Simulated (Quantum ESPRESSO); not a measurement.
# BN (P6_3/mmc): a volume series of phonon spectra, part 5 of 9

Wanted: mode Grüneisen parameters of BN and a free-energy fit over volumes.

Measurements to reproduce:
- volume expansion coefficient 39.6 1e-6/K near room temperature (given in “Anisotropic thermo-mechanical response of layered hexagonal boron nitride and black phosphorus: application as a simultaneous pressure and temperature sensor”, 2023, arxiv:2307.07533)

Quantum ESPRESSO 7.5; DFT PBEsol, scalar-relativistic, plane waves, GBRV ultrasoft pseudopotentials.

So far. Step 4 (Ground state at this cell): On a basis chosen for the relaxed cell the pressure is -0.030 GPa, small enough for phonons. Step 5 (Born charges and dielectric tensor): The Born charges sum to zero within 0.019 e; the rest is removed before use. Acoustic frequencies in this log differ from zero by the error of the sum rule, which ph.x does not impose. This version of ph.x has a suspected fault in its gradient-corrected response, so the tensors carry some doubt.

The database entry behind the starting cell differs from later determinations by our own check (about 0.3 % short, minor phase), so it need not match the best structure at ambient conditions.

## (6) A displaced supercell

One atom (for the harmonic constants) or a pair of atoms (for the cubic ones) is moved by a few hundredths of an ångström; the forces on all atoms give a column of force constants. The threshold is tight because the forces are small.

System of this step: BN. The cell holds 72 atoms: 36 B and 36 N. Its edges and angles: a = 7.517 Å, b = 7.517 Å, c = 14.107 Å, α = 90.0°, β = 90.0°, γ = 120.0°. It derives from BN, repeated 3×3×2.

disp-00002.in

```
&control
   calculation = 'scf'
   prefix = 'x'
   outdir = './tmp'
   pseudo_dir = './pseudo'
   tprnfor = .true.
   disk_io = 'none'
/
&system
   ibrav = 0
   nat = 72
   ntyp = 2
   ecutwfc = 45.0
   ecutrho = 270.0
   occupations = 'fixed'
   nbnd = 146
/
&electrons
   conv_thr = 1.0d-11
   mixing_beta = 0.7
   electron_maxstep = 100
/
ATOMIC_SPECIES
 B      10.8100  B.upf
 N      14.0070  N.upf
CELL_PARAMETERS angstrom
     7.516881105    0.000000000    0.000000000
    -3.758440553    6.509809994    0.000000000
     0.000000000    0.000000000   14.106607002
ATOMIC_POSITIONS crystal
 B      0.111111111   0.222222222   0.125000000
 B      0.444444444   0.222222222   0.125000000
 B      0.777777778   0.222222222   0.125000000
 B      0.111111111   0.555555556   0.125000000
 B      0.444444444   0.555555556   0.125000000
 B      0.777777778   0.555555556   0.125000000
 B      0.111111111   0.888888889   0.125000000
 B      0.444444444   0.888888889   0.125000000
 B      0.777777778   0.888888889   0.125000000
 B      0.111111111   0.222222222   0.625000000
 B      0.444444444   0.222222222   0.625000000
 B      0.777777778   0.222222222   0.625000000
 B      0.111111111   0.555555556   0.625000000
 B      0.444444444   0.555555556   0.625000000
 B      0.777777778   0.555555556   0.625000000
 B      0.111111111   0.888888889   0.625000000
 B      0.444444444   0.888888889   0.625000000
 B      0.777777778   0.888888889   0.625000000
 B      0.222222222   0.111111111   0.375000000
 B      0.555555556   0.111111111   0.375000000
 B      0.888888889   0.111111111   0.375000000
 B      0.222222222   0.444444444   0.375000000
 B      0.555555556   0.444444444   0.375000000
 B      0.888888889   0.444444444   0.375000000
 B      0.222222222   0.777777778   0.375000000
 B      0.555555556   0.777777778   0.375000000
 B      0.888888889   0.777777778   0.375000000
 B      0.222222222   0.111111111   0.875000000
 B      0.555555556   0.111111111   0.875000000
 B      0.888888889   0.111111111   0.875000000
 B      0.222222222   0.444444444   0.875000000
 B      0.555555556   0.444444444   0.875000000
 B      0.888888889   0.444444444   0.875000000
 B      0.222222222   0.777777778   0.875000000
 B      0.555555556   0.777777778   0.875000000
 B      0.888888889   0.777777778   0.875000000
 N      0.112362334   0.222222222   0.376251223
 N      0.444444444   0.222222222   0.375000000
 N      0.777777778   0.222222222   0.375000000
 N      0.111111111   0.555555556   0.375000000
 N      0.444444444   0.555555556   0.375000000
 N      0.777777778   0.555555556   0.375000000
 N      0.111111111   0.888888889   0.375000000
 N      0.444444444   0.888888889   0.375000000
 N      0.777777778   0.888888889   0.375000000
 N      0.111111111   0.222222222   0.875000000
 N      0.444444444   0.222222222   0.875000000
 N      0.777777778   0.222222222   0.875000000
 N      0.111111111   0.555555556   0.875000000
 N      0.444444444   0.555555556   0.875000000
 N      0.777777778   0.555555556   0.875000000
 N      0.111111111   0.888888889   0.875000000
 N      0.444444444   0.888888889   0.875000000
 N      0.777777778   0.888888889   0.875000000
 N      0.222222222   0.111111111   0.125000000
 N      0.555555556   0.111111111   0.125000000
 N      0.888888889   0.111111111   0.125000000
 N      0.222222222   0.444444444   0.125000000
 N      0.555555556   0.444444444   0.125000000
 N      0.888888889   0.444444444   0.125000000
 N      0.222222222   0.777777778   0.125000000
 N      0.555555556   0.777777778   0.125000000
 N      0.888888889   0.777777778   0.125000000
 N      0.222222222   0.111111111   0.625000000
 N      0.555555556   0.111111111   0.625000000
 N      0.888888889   0.111111111   0.625000000
 N      0.222222222   0.444444444   0.625000000
 N      0.555555556   0.444444444   0.625000000
 N      0.888888889   0.444444444   0.625000000
 N      0.222222222   0.777777778   0.625000000
 N      0.555555556   0.777777778   0.625000000
 N      0.888888889   0.777777778   0.625000000
K_POINTS automatic
 3 3 1 0 0 0
```

Started as:

```console
$ OMP_NUM_THREADS=1 mpirun -n 4 pw.x -nk 4 -in disp-00002.in > disp-00002.out
```

The program printed:

```text
[banner, memory and clock lines left out]
Program PWSCF v.7.5

     G-vector sticks info

     bravais-lattice index     =            0
     lattice parameter (alat)  =      14.2048  a.u.
     unit-cell volume          =    4658.2754 (a.u.)^3
     number of atoms/cell      =           72
     number of atomic types    =            2
     number of electrons       =       288.00
     number of Kohn-Sham states=          146
     kinetic-energy cutoff     =      45.0000  Ry
     charge density cutoff     =     270.0000  Ry
     scf convergence threshold =      1.0E-11
     mixing beta               =       0.7000
     number of iterations used =            8  plain     mixing
     Exchange-correlation= SLA  PW   PSX  PSC
                           (   1   4  10   8   0   0   0)

     celldm(1)=  14.204847  celldm(2)=   0.000000  celldm(3)=   0.000000
     celldm(4)=   0.000000  celldm(5)=   0.000000  celldm(6)=   0.000000

     crystal axes: (cart. coord. in units of alat)
               a(1) = (   1.000000   0.000000   0.000000 )
               a(2) = (  -0.500000   0.866025   0.000000 )
               a(3) = (   0.000000   0.000000   1.876657 )

     reciprocal axes: (cart. coord. in units 2 pi/alat)
               b(1) = (  1.000000  0.577350 -0.000000 )
               b(2) = (  0.000000  1.154701  0.000000 )
               b(3) = (  0.000000 -0.000000  0.532862 )

     PseudoPot. # 1 for B  read from file:
     ./pseudo/B.upf
     Pseudo is Ultrasoft + core correction, Zval =  3.0
     Using radial grid of  781 points,  4 beta functions with:
                l(1) =   0
                l(2) =   0
                l(3) =   1
                l(4) =   1
     Q(r) pseudized with  8 coefficients,  rinner =    1.100   1.100   1.100

     PseudoPot. # 2 for N  read from file:
     ./pseudo/N.upf
     Pseudo is Ultrasoft + core correction, Zval =  5.0
     Using radial grid of  729 points,  4 beta functions with:
                l(1) =   0
                l(2) =   0
                l(3) =   1
                l(4) =   1
     Q(r) pseudized with  8 coefficients,  rinner =    0.900   0.900   0.900

     atomic species   valence    mass     pseudopotential
     B                 3.00    10.81000     B ( 1.00)
     N                 5.00    14.00700     N ( 1.00)

     No symmetry found

   Cartesian axes

     site n.     atom                  positions (alat units)
         1        B      tau(   1) = (  -0.0000000   0.1924501   0.2345821  )
         2        B      tau(   2) = (   0.3333333   0.1924501   0.2345821  )
         3        B      tau(   3) = (   0.6666667   0.1924501   0.2345821  )
         4        B      tau(   4) = (  -0.1666667   0.4811252   0.2345821  )
         5        B      tau(   5) = (   0.1666667   0.4811252   0.2345821  )
         6        B      tau(   6) = (   0.5000000   0.4811252   0.2345821  )
         7        B      tau(   7) = (  -0.3333333   0.7698004   0.2345821  )
         8        B      tau(   8) = (  -0.0000000   0.7698004   0.2345821  )
         9        B      tau(   9) = (   0.3333333   0.7698004   0.2345821  )
        10        B      tau(  10) = (  -0.0000000   0.1924501   1.1729106  )
        11        B      tau(  11) = (   0.3333333   0.1924501   1.1729106  )
        12        B      tau(  12) = (   0.6666667   0.1924501   1.1729106  )
        13        B      tau(  13) = (  -0.1666667   0.4811252   1.1729106  )
        14        B      tau(  14) = (   0.1666667   0.4811252   1.1729106  )
        15        B      tau(  15) = (   0.5000000   0.4811252   1.1729106  )
        16        B      tau(  16) = (  -0.3333333   0.7698004   1.1729106  )
[...]
29        B      tau(  29) = (   0.5000000   0.0962250   1.6420748  )
        30        B      tau(  30) = (   0.8333333   0.0962250   1.6420748  )
        31        B      tau(  31) = (  -0.0000000   0.3849002   1.6420748  )
        32        B      tau(  32) = (   0.3333333   0.3849002   1.6420748  )
        33        B      tau(  33) = (   0.6666667   0.3849002   1.6420748  )
        34        B      tau(  34) = (  -0.1666667   0.6735753   1.6420748  )
        35        B      tau(  35) = (   0.1666667   0.6735753   1.6420748  )
        36        B      tau(  36) = (   0.5000000   0.6735753   1.6420748  )
        37        N      tau(  37) = (   0.0012512   0.1924501   0.7060945  )
        38        N      tau(  38) = (   0.3333333   0.1924501   0.7037463  )
        39        N      tau(  39) = (   0.6666667   0.1924501   0.7037463  )
        40        N      tau(  40) = (  -0.1666667   0.4811252   0.7037463  )
        41        N      tau(  41) = (   0.1666667   0.4811252   0.7037463  )
        42        N      tau(  42) = (   0.5000000   0.4811252   0.7037463  )
        43        N      tau(  43) = (  -0.3333333   0.7698004   0.7037463  )
        44        N      tau(  44) = (  -0.0000000   0.7698004   0.7037463  )
        45        N      tau(  45) = (   0.3333333   0.7698004   0.7037463  )
        46        N      tau(  46) = (  -0.0000000   0.1924501   1.6420748  )
        47        N      tau(  47) = (   0.3333333   0.1924501   1.6420748  )
        48        N      tau(  48) = (   0.6666667   0.1924501   1.6420748  )
        49        N      tau(  49) = (  -0.1666667   0.4811252   1.6420748  )
        50        N      tau(  50) = (   0.1666667   0.4811252   1.6420748  )
        51        N      tau(  51) = (   0.5000000   0.4811252   1.6420748  )
        52        N      tau(  52) = (  -0.3333333   0.7698004   1.6420748  )
[...]
65        N      tau(  65) = (   0.5000000   0.0962250   1.1729106  )
        66        N      tau(  66) = (   0.8333333   0.0962250   1.1729106  )
        67        N      tau(  67) = (  -0.0000000   0.3849002   1.1729106  )
        68        N      tau(  68) = (   0.3333333   0.3849002   1.1729106  )
        69        N      tau(  69) = (   0.6666667   0.3849002   1.1729106  )
        70        N      tau(  70) = (  -0.1666667   0.6735753   1.1729106  )
        71        N      tau(  71) = (   0.1666667   0.6735753   1.1729106  )
        72        N      tau(  72) = (   0.5000000   0.6735753   1.1729106  )

     number of k points=     5
                       cart. coord. in units 2pi/alat
        k(    1) = (   0.0000000   0.0000000   0.0000000), wk =   0.2222222
        k(    2) = (   0.0000000   0.3849002   0.0000000), wk =   0.4444444
        k(    3) = (   0.3333333   0.5773503   0.0000000), wk =   0.4444444
        k(    4) = (  -0.3333333   0.1924501   0.0000000), wk =   0.4444444
        k(    5) = (   0.3333333   0.1924501   0.0000000), wk =   0.4444444

[...]
ethr =  4.09E-05,  avg # of iterations =  1.0

     total energy              =    -959.16369191 Ry
     estimated scf accuracy    <       0.05349098 Ry

     iteration #  7     ecut=    45.00 Ry     beta= 0.70
     Davidson diagonalization with overlap
     ethr =  1.86E-05,  avg # of iterations =  5.2

     total energy              =    -959.18168927 Ry
     estimated scf accuracy    <       0.00150450 Ry

     iteration #  8     ecut=    45.00 Ry     beta= 0.70
     Davidson diagonalization with overlap
     ethr =  5.22E-07,  avg # of iterations = 11.0

     total energy              =    -959.18122690 Ry
     estimated scf accuracy    <       0.00305249 Ry

     iteration #  9     ecut=    45.00 Ry     beta= 0.70
     Davidson diagonalization with overlap
     ethr =  5.22E-07,  avg # of iterations =  2.0

     total energy              =    -959.18126644 Ry
     estimated scf accuracy    <       0.00046945 Ry

     iteration # 10     ecut=    45.00 Ry     beta= 0.70
     Davidson diagonalization with overlap
     ethr =  1.63E-07,  avg # of iterations =  3.6

     total energy              =    -959.18136282 Ry
     estimated scf accuracy    <       0.00001040 Ry

     iteration # 11     ecut=    45.00 Ry     beta= 0.70
     Davidson diagonalization with overlap
     ethr =  3.61E-09,  avg # of iterations =  6.0

     total energy              =    -959.18137402 Ry
     estimated scf accuracy    <       0.00007542 Ry

     iteration # 12     ecut=    45.00 Ry     beta= 0.70
     Davidson diagonalization with overlap
     ethr =  3.61E-09,  avg # of iterations =  3.0

     total energy              =    -959.18136781 Ry
     estimated scf accuracy    <       0.00002341 Ry

     iteration # 13     ecut=    45.00 Ry     beta= 0.70
     Davidson diagonalization with overlap
     ethr =  3.61E-09,  avg # of iterations =  3.0

     total energy              =    -959.18137093 Ry
     estimated scf accuracy    <       0.00000113 Ry

     iteration # 14     ecut=    45.00 Ry     beta= 0.70
     Davidson diagonalization with overlap
     ethr =  3.92E-10,  avg # of iterations =  5.0

     total energy              =    -959.18137142 Ry
     estimated scf accuracy    <       0.00000008 Ry

     iteration # 15     ecut=    45.00 Ry     beta= 0.70
     Davidson diagonalization with overlap
     ethr =  2.68E-11,  avg # of iterations =  2.6

     total energy              =    -959.18137143 Ry
     estimated scf accuracy    <          5.1E-09 Ry

     iteration # 16     ecut=    45.00 Ry     beta= 0.70
     Davidson diagonalization with overlap
     ethr =  1.78E-12,  avg # of iterations =  5.0

     total energy              =    -959.18137143 Ry
     estimated scf accuracy    <       0.00000002 Ry

     iteration # 17     ecut=    45.00 Ry     beta= 0.70
     Davidson diagonalization with overlap
     ethr =  1.78E-12,  avg # of iterations =  2.0

     total energy              =    -959.18137143 Ry
     estimated scf accuracy    <          6.6E-09 Ry

     iteration # 18     ecut=    45.00 Ry     beta= 0.70
     Davidson diagonalization with overlap
     ethr =  1.78E-12,  avg # of iterations =  3.0

     End of self-consistent calculation

          k = 0.0000 0.0000 0.0000 ( 23757 PWs)   bands (ev):

   -13.6586 -13.5662 -13.5660 -13.4695 -11.6815 -11.6793 -11.6782 -11.6782
   -11.6773 -11.6756 -11.6183 -11.6143 -11.6126 -11.6125 -11.6124 -11.6123
   -11.6123 -11.6122 -11.6121 -11.6120 -11.6104 -11.6063 -11.5470 -11.5455
   -11.5445 -11.5445 -11.5434 -11.5411  -9.8665  -9.8665  -9.8624  -9.8623
    -9.8622  -9.8621  -9.8581  -9.8580  -3.9589  -3.9580  -3.9088  -3.9079
    -3.9079  -3.9070  -3.8569  -3.8560  -3.1007  -3.0972  -3.0971  -3.0930
    -3.0924  -3.0883  -3.0882  -3.0853  -2.8517  -2.8469  -2.8456  -2.8455
    -2.8446  -2.8430  -2.8324  -2.8280  -2.8257  -2.8255  -2.8254  -2.8254
    -2.8253  -2.8253  -2.8252  -2.8251  -2.8228  -2.8173  -2.8019  -2.8002
    -2.7993  -2.7992  -2.7978  -2.7929  -2.0023  -1.2788  -1.2783  -0.3902
     0.4472   0.4562   0.4573   0.4573   0.4580   0.4598   0.4667   0.4731
     0.4750   0.4750   0.4751   0.4751   0.4751   0.4751   0.4752   0.4753
     0.4770   0.4835   0.4906   0.4923   0.4930   0.4930   0.4941   0.5032
     0.7925   0.7943   0.7952   0.7952   0.7963   0.7981   1.3931   1.3977
     1.3987   1.3993   1.3994   1.3995   1.3996   1.3998   1.3998   1.4004
     1.4014   1.4062   2.0879   2.0898   2.0908   2.0908   2.0919   2.0940
[...]
8.6412   8.6413

          k = 0.0000 0.3849 0.0000 ( 23772 PWs)   bands (ev):

[...]
8.6917   8.8907

          k = 0.3333 0.5774 0.0000 ( 23781 PWs)   bands (ev):

[...]
8.4172   8.4180

          k =-0.3333 0.1925 0.0000 ( 23772 PWs)   bands (ev):

[...]
8.6908   8.8910

          k = 0.3333 0.1925 0.0000 ( 23772 PWs)   bands (ev):

[...]
-0.4830  -0.4798  -0.4626  -0.4608  -0.4556  -0.4512  -0.4331  -0.4080
    -0.0875  -0.0362  -0.0187  -0.0158   0.0020   0.0079   0.0084   0.2210
     0.2222   0.2693   0.2716   0.2827   0.2840   0.2841   0.2896   0.3049
     0.3095   0.7879   0.8660   0.8672   0.8677   0.8693   1.3261   1.3405
     1.3442   1.3589   1.6050   1.6064   1.7619   1.7714   1.7758   1.7812
     1.8508   1.8519   2.2699   2.2814   2.2859   2.2975   2.3720   2.3730
     2.3732   2.3746   2.3940   2.8338   2.8353   2.9406   2.9416   3.1216
     3.1225   3.2875   3.4770   3.4777   3.4778   3.4788   3.8095   3.8099
     8.6925   8.8910

     highest occupied, lowest unoccupied level (ev):     4.0327    8.4172

!    total energy              =    -959.18137143 Ry
     estimated scf accuracy    <          8.5E-12 Ry

     The total energy is the sum of the following terms:
     one-electron contribution =    -373.51577550 Ry
     hartree contribution      =     328.59107026 Ry
     xc contribution           =    -301.50302886 Ry
     ewald contribution        =    -612.75363733 Ry

     convergence has been achieved in  18 iterations

     Forces acting on atoms (cartesian axes, Ry/au):

     atom    1 type  1   force =     0.00004864   -0.00000029   -0.00015978
     atom    2 type  1   force =     0.00005449    0.00003608    0.00001480
     atom    3 type  1   force =    -0.00010152    0.00003335   -0.00003577
     atom    4 type  1   force =    -0.00005593    0.00006277   -0.00002231
     atom    5 type  1   force =     0.00008268    0.00003751    0.00000082
     atom    6 type  1   force =    -0.00002546    0.00000007    0.00000271
     atom    7 type  1   force =     0.00001339   -0.00005992    0.00000320
     atom    8 type  1   force =    -0.00001017    0.00000018   -0.00000300
     atom    9 type  1   force =    -0.00000404   -0.00010981   -0.00002423
     atom   10 type  1   force =     0.00004982   -0.00000032   -0.00016421
     atom   11 type  1   force =    -0.00010343   -0.00003463   -0.00003579
     atom   12 type  1   force =     0.00005526   -0.00003699    0.00001505
     atom   13 type  1   force =     0.00008389   -0.00003798    0.00000159
     atom   14 type  1   force =    -0.00005695   -0.00006367   -0.00002181
     atom   15 type  1   force =    -0.00002555    0.00000005    0.00000347
     atom   16 type  1   force =    -0.00000406    0.00011218   -0.00002406
[...]
atom   65 type  2   force =     0.00002179   -0.00000701   -0.00000304
     atom   66 type  2   force =    -0.00005880   -0.00002327    0.00006984
     atom   67 type  2   force =    -0.00001844    0.00005953    0.00009708
     atom   68 type  2   force =     0.00003366    0.00002661    0.00001643
     atom   69 type  2   force =    -0.00002132    0.00000538   -0.00001255
     atom   70 type  2   force =     0.00001356   -0.00000485    0.00000002
     atom   71 type  2   force =     0.00000147    0.00001163   -0.00000641
     atom   72 type  2   force =    -0.00001221   -0.00003188    0.00000201

     Total force =     0.024405     Total SCF correction =     0.000005
     Message from routine punch:
     Nothing written, as per user request (disk_io='none')
```

Wall time 5.8 min (4 MPI ranks of AMD EPYC 9B14 (Zen 4), shared host).

Numbers from this step:

```
gap on the k-mesh : 4.384 eV
```

Force (size) by element, in eV/Å:

```csv
element,atoms,mean,spread (r.m.s.),least,largest
B,36,0.018,0.049,0.000,0.205
N,36,0.023,0.088,0.000,0.535
```

The atoms with the largest values:

```csv
atom,"x, y, z (Å)",force (eV/Å)
N37,"0.01, 1.45, 5.31","-0.515, 0.007, -0.148"
B19,"1.25, 0.72, 5.29","0.177, -0.062, 0.085"
B21,"6.26, 0.72, 5.29","0.171, 0.058, 0.089"
B22,"0.00, 2.89, 5.29","0.070, -0.003, 0.087"
N38,"2.51, 1.45, 5.29","0.051, -0.003, -0.018"
N39,"5.01, 1.45, 5.29","0.050, 0.003, -0.017"
N41,"1.25, 3.62, 5.29","0.002, 0.030, -0.018"
N40,"-1.25, 3.62, 5.29","0.002, -0.031, -0.017"
```

## (7) Forces on a displaced cell

One atom (for the harmonic constants) or a pair of atoms (for the cubic ones) is moved by a few hundredths of an ångström; the forces on all atoms give a column of force constants. The threshold is tight because the forces are small.

disp-00001.in, as its differences from disp-00002.in of step 6:

```diff
@@ -30,3 +30,3 @@
 ATOMIC_POSITIONS crystal
- B      0.111111111   0.222222222   0.125000000
+ B      0.112362334   0.222222222   0.126251223
  B      0.444444444   0.222222222   0.125000000
@@ -66,3 +66,3 @@
  B      0.888888889   0.777777778   0.875000000
- N      0.112362334   0.222222222   0.376251223
+ N      0.111111111   0.222222222   0.375000000
  N      0.444444444   0.222222222   0.375000000
```

Started as:

```console
$ OMP_NUM_THREADS=1 mpirun -n 4 pw.x -nk 4 -in disp-00001.in > disp-00001.out
```

The program printed:

```text
[banner, memory and clock lines left out]
Program PWSCF v.7.5

     G-vector sticks info

     bravais-lattice index     =            0
     lattice parameter (alat)  =      14.2048  a.u.
     unit-cell volume          =    4658.2754 (a.u.)^3
     number of atoms/cell      =           72
     number of atomic types    =            2
     number of electrons       =       288.00
     number of Kohn-Sham states=          146
     kinetic-energy cutoff     =      45.0000  Ry
[...]
atom    1 type  1   force =    -0.01856064    0.00025304   -0.00939721
     atom    2 type  1   force =     0.00183825    0.00027502   -0.00004015
     atom    3 type  1   force =     0.00182045   -0.00028217   -0.00001540
[...]
atom   71 type  2   force =    -0.00000109   -0.00000097   -0.00002705
     atom   72 type  2   force =     0.00000143    0.00000013   -0.00002777

     Total force =     0.024360     Total SCF correction =     0.000001
     Message from routine punch:
     Nothing written, as per user request (disk_io='none')
[key lines of the parts left out:]
!    total energy              =    -959.18132339 Ry
convergence has been achieved in  20 iterations
```

The job ended after 6.1 min (4 MPI ranks).

(Part 5 of 9 ends here.)

[Logs are printed without paths, hosts, clocks, repeated set-up lines and the standing remarks that a program may print on its own settings, such as how far it seeks lower states.]

[Hosts, paths, dates, database ids (printed as entryN), source tags and the programs' standing remarks are cut or masked in the printed files.]

[A step with changed settings may run another functional than the one named; its input shows which.]

[Pressures of single members of a volume series are the stress at the run's cutoff; with an incomplete basis they can lie off −dE/dV of the same runs, and they are not shown converged.]
